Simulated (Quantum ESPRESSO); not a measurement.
# Monolayer CdCl2: surface electronic structure

Wanted: the bands by layer, the work function or ionisation potential, and valence spectra of monolayer CdCl2. Spin–orbit coupling is left out of the bands unless a step names it.

Calculated with Quantum ESPRESSO 7.5; DFT, PBEsol, plane waves, ultrasoft GBRV pseudopotentials, scalar-relativistic.

### 1. The starting structure

It takes space group P-4m2 (No. 115, tetragonal). The conventional cell has a = 4.077 Å, b = 4.077 Å, c = 5.347 Å, α = 90.00°, β = 90.00°, γ = 90.00°. Nearest to Cd lie 4 Cl at 2.49 Å. Nearest to Cl lie 2 Cd at 2.49 Å. Farther neighbours and most contacts between anions are not listed.

### 2. The crystal that the slab is cut from

The crystal itself, as given and without relaxation, is the reference for what the surface changes.

scf.in

```
&control
  calculation = 'scf'
  prefix = 'pes'
  outdir = './tmp'
  pseudo_dir = './pp'
  tprnfor = .true.
  tstress = .true.
/
&system
  ibrav = 0
  nat = 3
  ntyp = 2
  ecutwfc = 40.0
  ecutrho = 200.0
  occupations = 'smearing'
  nbnd = 17
  smearing = 'fd'
  degauss = 0.00147
/
&electrons
  conv_thr = 1.8e-08
  mixing_beta = 0.5
  electron_maxstep = 120
/
ATOMIC_SPECIES
Cd 112.4140 cd_pbesol_v1.uspp.F.UPF
Cl 35.4500 cl_pbesol_v1.4.uspp.F.UPF
CELL_PARAMETERS angstrom
 4.077075690 0.000000000 0.000000000
 0.000000000 4.077075690 0.000000000
 0.000000000 0.000000000 5.346555530
ATOMIC_POSITIONS crystal
Cd 0.500000000 0.500000000 0.500000000
Cl 0.500000000 0.000000000 0.768851360
Cl 0.000000000 0.500000000 0.231148640
K_POINTS automatic
6 6 4 0 0 0
```

On the command line:

```sh
$ OMP_NUM_THREADS=1 mpirun -n 4 pw.x -nk 4 -in scf.in > scf.out
```

Log:

```text
Program PWSCF v.7.5 starts

     This program is part of the open-source Quantum ESPRESSO suite
     for quantum simulation of materials; please cite
         "P. Giannozzi et al., J. Phys.:Condens. Matter 21 395502 (2009);
         "P. Giannozzi et al., J. Phys.:Condens. Matter 29 465901 (2017);
         "P. Giannozzi et al., J. Chem. Phys. 152 154105 (2020);
          URL
     in publications or presentations arising from this work. More details at

     Parallel version (MPI & OpenMP), running on       4 processor cores
     Number of MPI processes:                 4
     Threads/MPI process:                     1

     MPI processes distributed on     1 nodes
     70142 MiB available memory on the printing compute node when the environment starts

     Current dimensions of program PWSCF are:
     Max number of different atomic species (ntypx) = 10
     Max number of k-points (npk) =  40000
     Max angular momentum in pseudopotentials (lmaxx) =  4
     Message from routine setup:
     using ibrav=0 with symmetry is DISCOURAGED, use correct ibrav instead

     K-points division:     npool     =       4
     Subspace diagonalization in iterative solution of the eigenvalue problem:
     a serial algorithm will be used

     G-vector sticks info
     --------------------
     sticks:   dense  smooth     PW     G-vecs:    dense   smooth      PW
     Sum         949     749    233                28705    20525    3447

     Using Slab Decomposition

     bravais-lattice index     =            0
     lattice parameter (alat)  =       7.7046  a.u.
     unit-cell volume          =     599.7472 (a.u.)^3
     number of atoms/cell      =            3
     number of atomic types    =            2
     number of electrons       =        26.00
     number of Kohn-Sham states=           17
     kinetic-energy cutoff     =      40.0000  Ry
     charge density cutoff     =     200.0000  Ry
     scf convergence threshold =      1.8E-08
     mixing beta               =       0.5000
     number of iterations used =            8  plain     mixing
     Exchange-correlation= SLA  PW   PSX  PSC
                           (   1   4  10   8   0   0   0)

     celldm(1)=   7.704556  celldm(2)=   0.000000  celldm(3)=   0.000000
     celldm(4)=   0.000000  celldm(5)=   0.000000  celldm(6)=   0.000000

     crystal axes: (cart. coord. in units of alat)
               a(1) = (   1.000000   0.000000   0.000000 )
               a(2) = (   0.000000   1.000000   0.000000 )
               a(3) = (   0.000000   0.000000   1.311370 )

     reciprocal axes: (cart. coord. in units 2 pi/alat)
               b(1) = (  1.000000  0.000000  0.000000 )
               b(2) = (  0.000000  1.000000  0.000000 )
               b(3) = (  0.000000  0.000000  0.762561 )

     PseudoPot. # 1 for Cd read from file:
     ./pp/cd_pbesol_v1.uspp.F.UPF
     Pseudo is Ultrasoft + core correction, Zval = 12.0
     Generated by new atomic code, or converted to UPF format
     Using radial grid of  889 points,  6 beta functions with:
                l(1) =   0
                l(2) =   0
                l(3) =   1
                l(4) =   1
                l(5) =   2
                l(6) =   2
     Q(r) pseudized with  6 coefficients,  rinner =    1.000   1.000   1.000
                                                       1.000   1.000

     PseudoPot. # 2 for Cl read from file:
     ./pp/cl_pbesol_v1.4.uspp.F.UPF
     Pseudo is Ultrasoft + core correction, Zval =  7.0
     Generated by new atomic code, or converted to UPF format
     Using radial grid of  909 points,  6 beta functions with:
                l(1) =   0
                l(2) =   0
                l(3) =   1
                l(4) =   1
                l(5) =   2
                l(6) =   2
     Q(r) pseudized with  8 coefficients,  rinner =    1.300   1.300   1.300
                                                       1.300   1.300

     atomic species   valence    mass     pseudopotential
     Cd               12.00   112.41400     Cd( 1.00)
     Cl                7.00    35.45000     Cl( 1.00)

      8 Sym. Ops. (no inversion) found

   Cartesian axes

     site n.     atom                  positions (alat units)
         1        Cd     tau(   1) = (   0.5000000   0.5000000   0.6556851  )
         2        Cl     tau(   2) = (   0.5000000   0.0000000   1.0082488  )
         3        Cl     tau(   3) = (   0.0000000   0.5000000   0.3031214  )

     number of k points=    30  Fermi-Dirac smearing, width (Ry)=  0.0015
                       cart. coord. in units 2pi/alat
        k(    1) = (   0.0000000   0.0000000   0.0000000), wk =   0.0138889
        k(    2) = (   0.0000000   0.0000000   0.1906403), wk =   0.0277778
        k(    3) = (   0.0000000   0.0000000  -0.3812806), wk =   0.0138889
        k(    4) = (   0.0000000   0.1666667   0.0000000), wk =   0.0555556
        k(    5) = (   0.0000000   0.1666667   0.1906403), wk =   0.1111111
        k(    6) = (   0.0000000   0.1666667  -0.3812806), wk =   0.0555556
        k(    7) = (   0.0000000   0.3333333   0.0000000), wk =   0.0555556
        k(    8) = (   0.0000000   0.3333333   0.1906403), wk =   0.1111111
        k(    9) = (   0.0000000   0.3333333  -0.3812806), wk =   0.0555556
        k(   10) = (   0.0000000  -0.5000000   0.0000000), wk =   0.0277778
        k(   11) = (   0.0000000  -0.5000000   0.1906403), wk =   0.0555556
        k(   12) = (   0.0000000  -0.5000000  -0.3812806), wk =   0.0277778
        k(   13) = (   0.1666667   0.1666667   0.0000000), wk =   0.0555556
        k(   14) = (   0.1666667   0.1666667   0.1906403), wk =   0.1111111
        k(   15) = (   0.1666667   0.1666667  -0.3812806), wk =   0.0555556
        k(   16) = (   0.1666667   0.3333333   0.0000000), wk =   0.1111111
[...]
k(   23) = (   0.3333333   0.3333333   0.1906403), wk =   0.1111111
        k(   24) = (   0.3333333   0.3333333  -0.3812806), wk =   0.0555556
        k(   25) = (   0.3333333  -0.5000000   0.0000000), wk =   0.0555556
        k(   26) = (   0.3333333  -0.5000000   0.1906403), wk =   0.1111111
        k(   27) = (   0.3333333  -0.5000000  -0.3812806), wk =   0.0555556
        k(   28) = (  -0.5000000  -0.5000000   0.0000000), wk =   0.0138889
        k(   29) = (  -0.5000000  -0.5000000   0.1906403), wk =   0.0277778
        k(   30) = (  -0.5000000  -0.5000000  -0.3812806), wk =   0.0138889

     Dense  grid:    28705 G-vectors     FFT dimensions: (  36,  36,  45)

     Smooth grid:    20525 G-vectors     FFT dimensions: (  32,  32,  45)

     Estimated max dynamical RAM per process >      49.29 MB

[...]
ethr =  4.71E-06,  avg # of iterations =  4.1

     negative rho (up, down):  5.245E-02 0.000E+00

     total cpu time spent up to now is        3.3 secs

     total energy              =    -181.11015895 Ry
     estimated scf accuracy    <       0.00005523 Ry

     iteration #  5     ecut=    40.00 Ry     beta= 0.50
     Davidson diagonalization with overlap
     ethr =  2.12E-07,  avg # of iterations =  6.2

     negative rho (up, down):  5.246E-02 0.000E+00

     total cpu time spent up to now is        4.0 secs

     total energy              =    -181.11020475 Ry
     estimated scf accuracy    <       0.00000529 Ry

     iteration #  6     ecut=    40.00 Ry     beta= 0.50
     Davidson diagonalization with overlap
     ethr =  2.03E-08,  avg # of iterations =  4.0

     negative rho (up, down):  5.247E-02 0.000E+00

     total cpu time spent up to now is        4.6 secs

     total energy              =    -181.11020613 Ry
     estimated scf accuracy    <       0.00000073 Ry

     iteration #  7     ecut=    40.00 Ry     beta= 0.50
     Davidson diagonalization with overlap
     ethr =  2.81E-09,  avg # of iterations =  2.5

     negative rho (up, down):  5.247E-02 0.000E+00

     total cpu time spent up to now is        5.2 secs

     total energy              =    -181.11020631 Ry
     estimated scf accuracy    <       0.00000020 Ry

     iteration #  8     ecut=    40.00 Ry     beta= 0.50
     Davidson diagonalization with overlap
     ethr =  7.61E-10,  avg # of iterations =  2.0

     negative rho (up, down):  5.247E-02 0.000E+00

     total cpu time spent up to now is        5.6 secs

     End of self-consistent calculation

          k = 0.0000 0.0000 0.0000 (  2549 PWs)   bands (ev):

   -12.0798 -11.6685  -5.2610  -5.2610  -5.0242  -4.9428  -4.7958  -1.1401
    -0.0086  -0.0086   1.2297   1.3150   1.3150   4.2176   7.2477   9.4828
    10.7822

          k = 0.0000 0.0000 0.1906 (  2556 PWs)   bands (ev):

   -12.0193 -11.7282  -5.2676  -5.2676  -5.0269  -4.9689  -4.7957  -1.0379
     0.1171   0.1171   0.8513   1.1751   1.1751   4.8721   7.2978   9.7860
    10.8556

          k = 0.0000 0.0000-0.3813 (  2572 PWs)   bands (ev):

   -11.8737 -11.8729  -5.2741  -5.2741  -5.0373  -4.9866  -4.7957  -0.9093
     0.2886   0.2886   0.5095   0.9895   0.9895   5.6429   7.1303  10.9435
    10.9439

          k = 0.0000 0.1667 0.0000 (  2557 PWs)   bands (ev):

   -12.0337 -11.6764  -5.2568  -5.2399  -4.9910  -4.8892  -4.8176  -1.1969
    -0.2583   0.0847   0.9371   1.0808   1.2765   4.7707   7.6873   9.4260
    10.8432

          k = 0.0000 0.1667 0.1906 (  2563 PWs)   bands (ev):

   -11.9805 -11.7275  -5.2629  -5.2377  -4.9878  -4.9169  -4.8173  -1.2208
    -0.1404   0.1956   0.6014   1.1619   1.1918   5.1916   7.7599   9.5377
    10.7614

          k = 0.0000 0.1667-0.3813 (  2560 PWs)   bands (ev):

   -11.8571 -11.8489  -5.2689  -5.2340  -4.9827  -4.9483  -4.8169  -1.2020
    -0.2191   0.3422   0.7393   0.9889   1.0115   5.7114   7.6472   9.7650
    10.6975

          k = 0.0000 0.3333 0.0000 (  2588 PWs)   bands (ev):

   -11.9212 -11.7116  -5.2482  -5.1781  -4.9033  -4.8603  -4.7998  -1.5804
    -0.3441   0.3013   0.4186   0.6771   1.1694   5.7076   8.5499   9.0221
    10.8960

          k = 0.0000 0.3333 0.1906 (  2564 PWs)   bands (ev):

   -11.8888 -11.7395  -5.2532  -5.1582  -4.9009  -4.8596  -4.8055  -1.7705
    -0.4860   0.3687   0.4683   1.0098   1.1203   5.6580   8.6781   9.0234
    10.5259

          k = 0.0000 0.3333-0.3813 (  2552 PWs)   bands (ev):

[...]
10.2456

          k = 0.0000-0.5000 0.0000 (  2560 PWs)   bands (ev):

[...]
10.8732

          k = 0.0000-0.5000 0.1906 (  2568 PWs)   bands (ev):

[...]
10.3916

          k = 0.0000-0.5000-0.3813 (  2572 PWs)   bands (ev):

[...]
10.0359

          k = 0.1667 0.1667 0.0000 (  2555 PWs)   bands (ev):

[...]
10.6228

          k = 0.1667 0.1667 0.1906 (  2557 PWs)   bands (ev):

[...]
10.0655

          k = 0.1667 0.1667-0.3813 (  2576 PWs)   bands (ev):

[...]
9.8043

          k = 0.1667 0.3333 0.0000 (  2565 PWs)   bands (ev):

[...]
10.1958

          k = 0.1667 0.3333 0.1906 (  2568 PWs)   bands (ev):

[...]
k = 0.1667 0.3333-0.3813 (  2564 PWs)   bands (ev):

[...]
k = 0.1667-0.5000 0.0000 (  2576 PWs)   bands (ev):

[...]
k = 0.1667-0.5000 0.1906 (  2572 PWs)   bands (ev):

[...]
k = 0.1667-0.5000-0.3813 (  2572 PWs)   bands (ev):

[...]
k = 0.3333 0.3333 0.0000 (  2551 PWs)   bands (ev):

[...]
k = 0.3333 0.3333 0.1906 (  2564 PWs)   bands (ev):

[...]
10.6979

          k = 0.3333 0.3333-0.3813 (  2558 PWs)   bands (ev):

[...]
10.3615

          k = 0.3333-0.5000 0.0000 (  2554 PWs)   bands (ev):

[...]
10.8992

          k = 0.3333-0.5000 0.1906 (  2556 PWs)   bands (ev):

[...]
11.2387

          k = 0.3333-0.5000-0.3813 (  2560 PWs)   bands (ev):

   -11.7394 -11.7313  -5.1161  -4.9719  -4.9160  -4.7648  -4.7354  -2.0342
    -0.7439  -0.4057   0.2656   0.4613   0.7898   7.0082   8.9649   8.9742
    10.8794

          k =-0.5000-0.5000 0.0000 (  2572 PWs)   bands (ev):

   -11.7175 -11.7175  -5.0443  -5.0078  -4.9016  -4.7635  -4.7635  -2.3931
    -0.2197   0.0476   0.1217   0.1217   0.8592   6.8744   7.5075   7.5075
    10.6563

          k =-0.5000-0.5000 0.1906 (  2560 PWs)   bands (ev):

   -11.7170 -11.7170  -5.0496  -5.0036  -4.8842  -4.7471  -4.7471  -2.2503
    -0.5095   0.0089   0.0089   0.1136   0.7549   7.1204   8.0763   8.0763
    10.9220

          k =-0.5000-0.5000-0.3813 (  2568 PWs)   bands (ev):

   -11.7165 -11.7165  -5.0539  -4.9994  -4.8680  -4.7302  -4.7302  -2.0500
    -0.8480  -0.0988  -0.0988   0.2095   0.6212   7.3594   8.8465   8.8465
    11.2955

     the Fermi energy is     2.5797 ev

!    total energy              =    -181.11020636 Ry
     estimated scf accuracy    <          2.2E-09 Ry
     smearing contrib. (-TS)   =       0.00000000 Ry
     internal energy E=F+TS    =    -181.11020636 Ry

     The total energy is F=E-TS. E is the sum of the following terms:
     one-electron contribution =     -67.65428051 Ry
     hartree contribution      =      48.72900865 Ry
     xc contribution           =     -57.71363677 Ry
     ewald contribution        =    -104.47129773 Ry

     convergence has been achieved in   8 iterations

     negative rho (up, down):  5.247E-02 0.000E+00

     Forces acting on atoms (cartesian axes, Ry/au):

     atom    1 type  1   force =     0.00000000    0.00000000    0.00000000
     atom    2 type  2   force =     0.00000000    0.00000000   -0.00531790
     atom    3 type  2   force =     0.00000000    0.00000000    0.00531790

     Total force =     0.007521     Total SCF correction =     0.000008

     Computing stress (Cartesian axis) and pressure

     negative rho (up, down):  5.247E-02 0.000E+00
          total   stress  (Ry/bohr**3)                   (kbar)     P=       -9.54
  -0.00007210   0.00000000   0.00000000          -10.61        0.00        0.00
   0.00000000  -0.00007210   0.00000000            0.00      -10.61        0.00
   0.00000000   0.00000000  -0.00005035            0.00        0.00       -7.41

     XML data file, charge density, pseudopotentials, collected wavefunctions

     Called by init_run:

     Called by electrons:

     Called by c_bands:

     Called by *egterg:

     Called by h_psi:
                                        0.00s GPU  (     314 calls)

     General routines

     Parallel routines

=------------------------------------------------------------------------------=
   JOB DONE.
=------------------------------------------------------------------------------=
```

The job ended after 6.8 s (4 MPI ranks of Arm Neoverse V1, shared host).

A gap read on the k-mesh alone can miss the band edges.

Numbers from this step:

* free energy: -2464.1299 eV
* Fermi energy: 2.580 eV
* pressure: -0.954 GPa
* gap on the k-mesh: 2.903 eV

At this level the gap is 2.90 eV on the k-mesh of the self-consistent run, which can miss the band edges.

[end of part 1 of 8]

[Logs are printed without paths, hosts, clocks, repeated set-up lines and the standing remarks that a program may print on its own settings, such as how far it seeks lower states.]

[Hosts, paths, dates, database ids (printed as entryN), source tags and the programs' standing remarks are cut or masked in the printed files.]

[Maps of the electrostatic potential energy from the unnamed code leave out the sawtooth potential of an applied field or a dipole correction, so their vacuum need not be flat; work functions include it.]
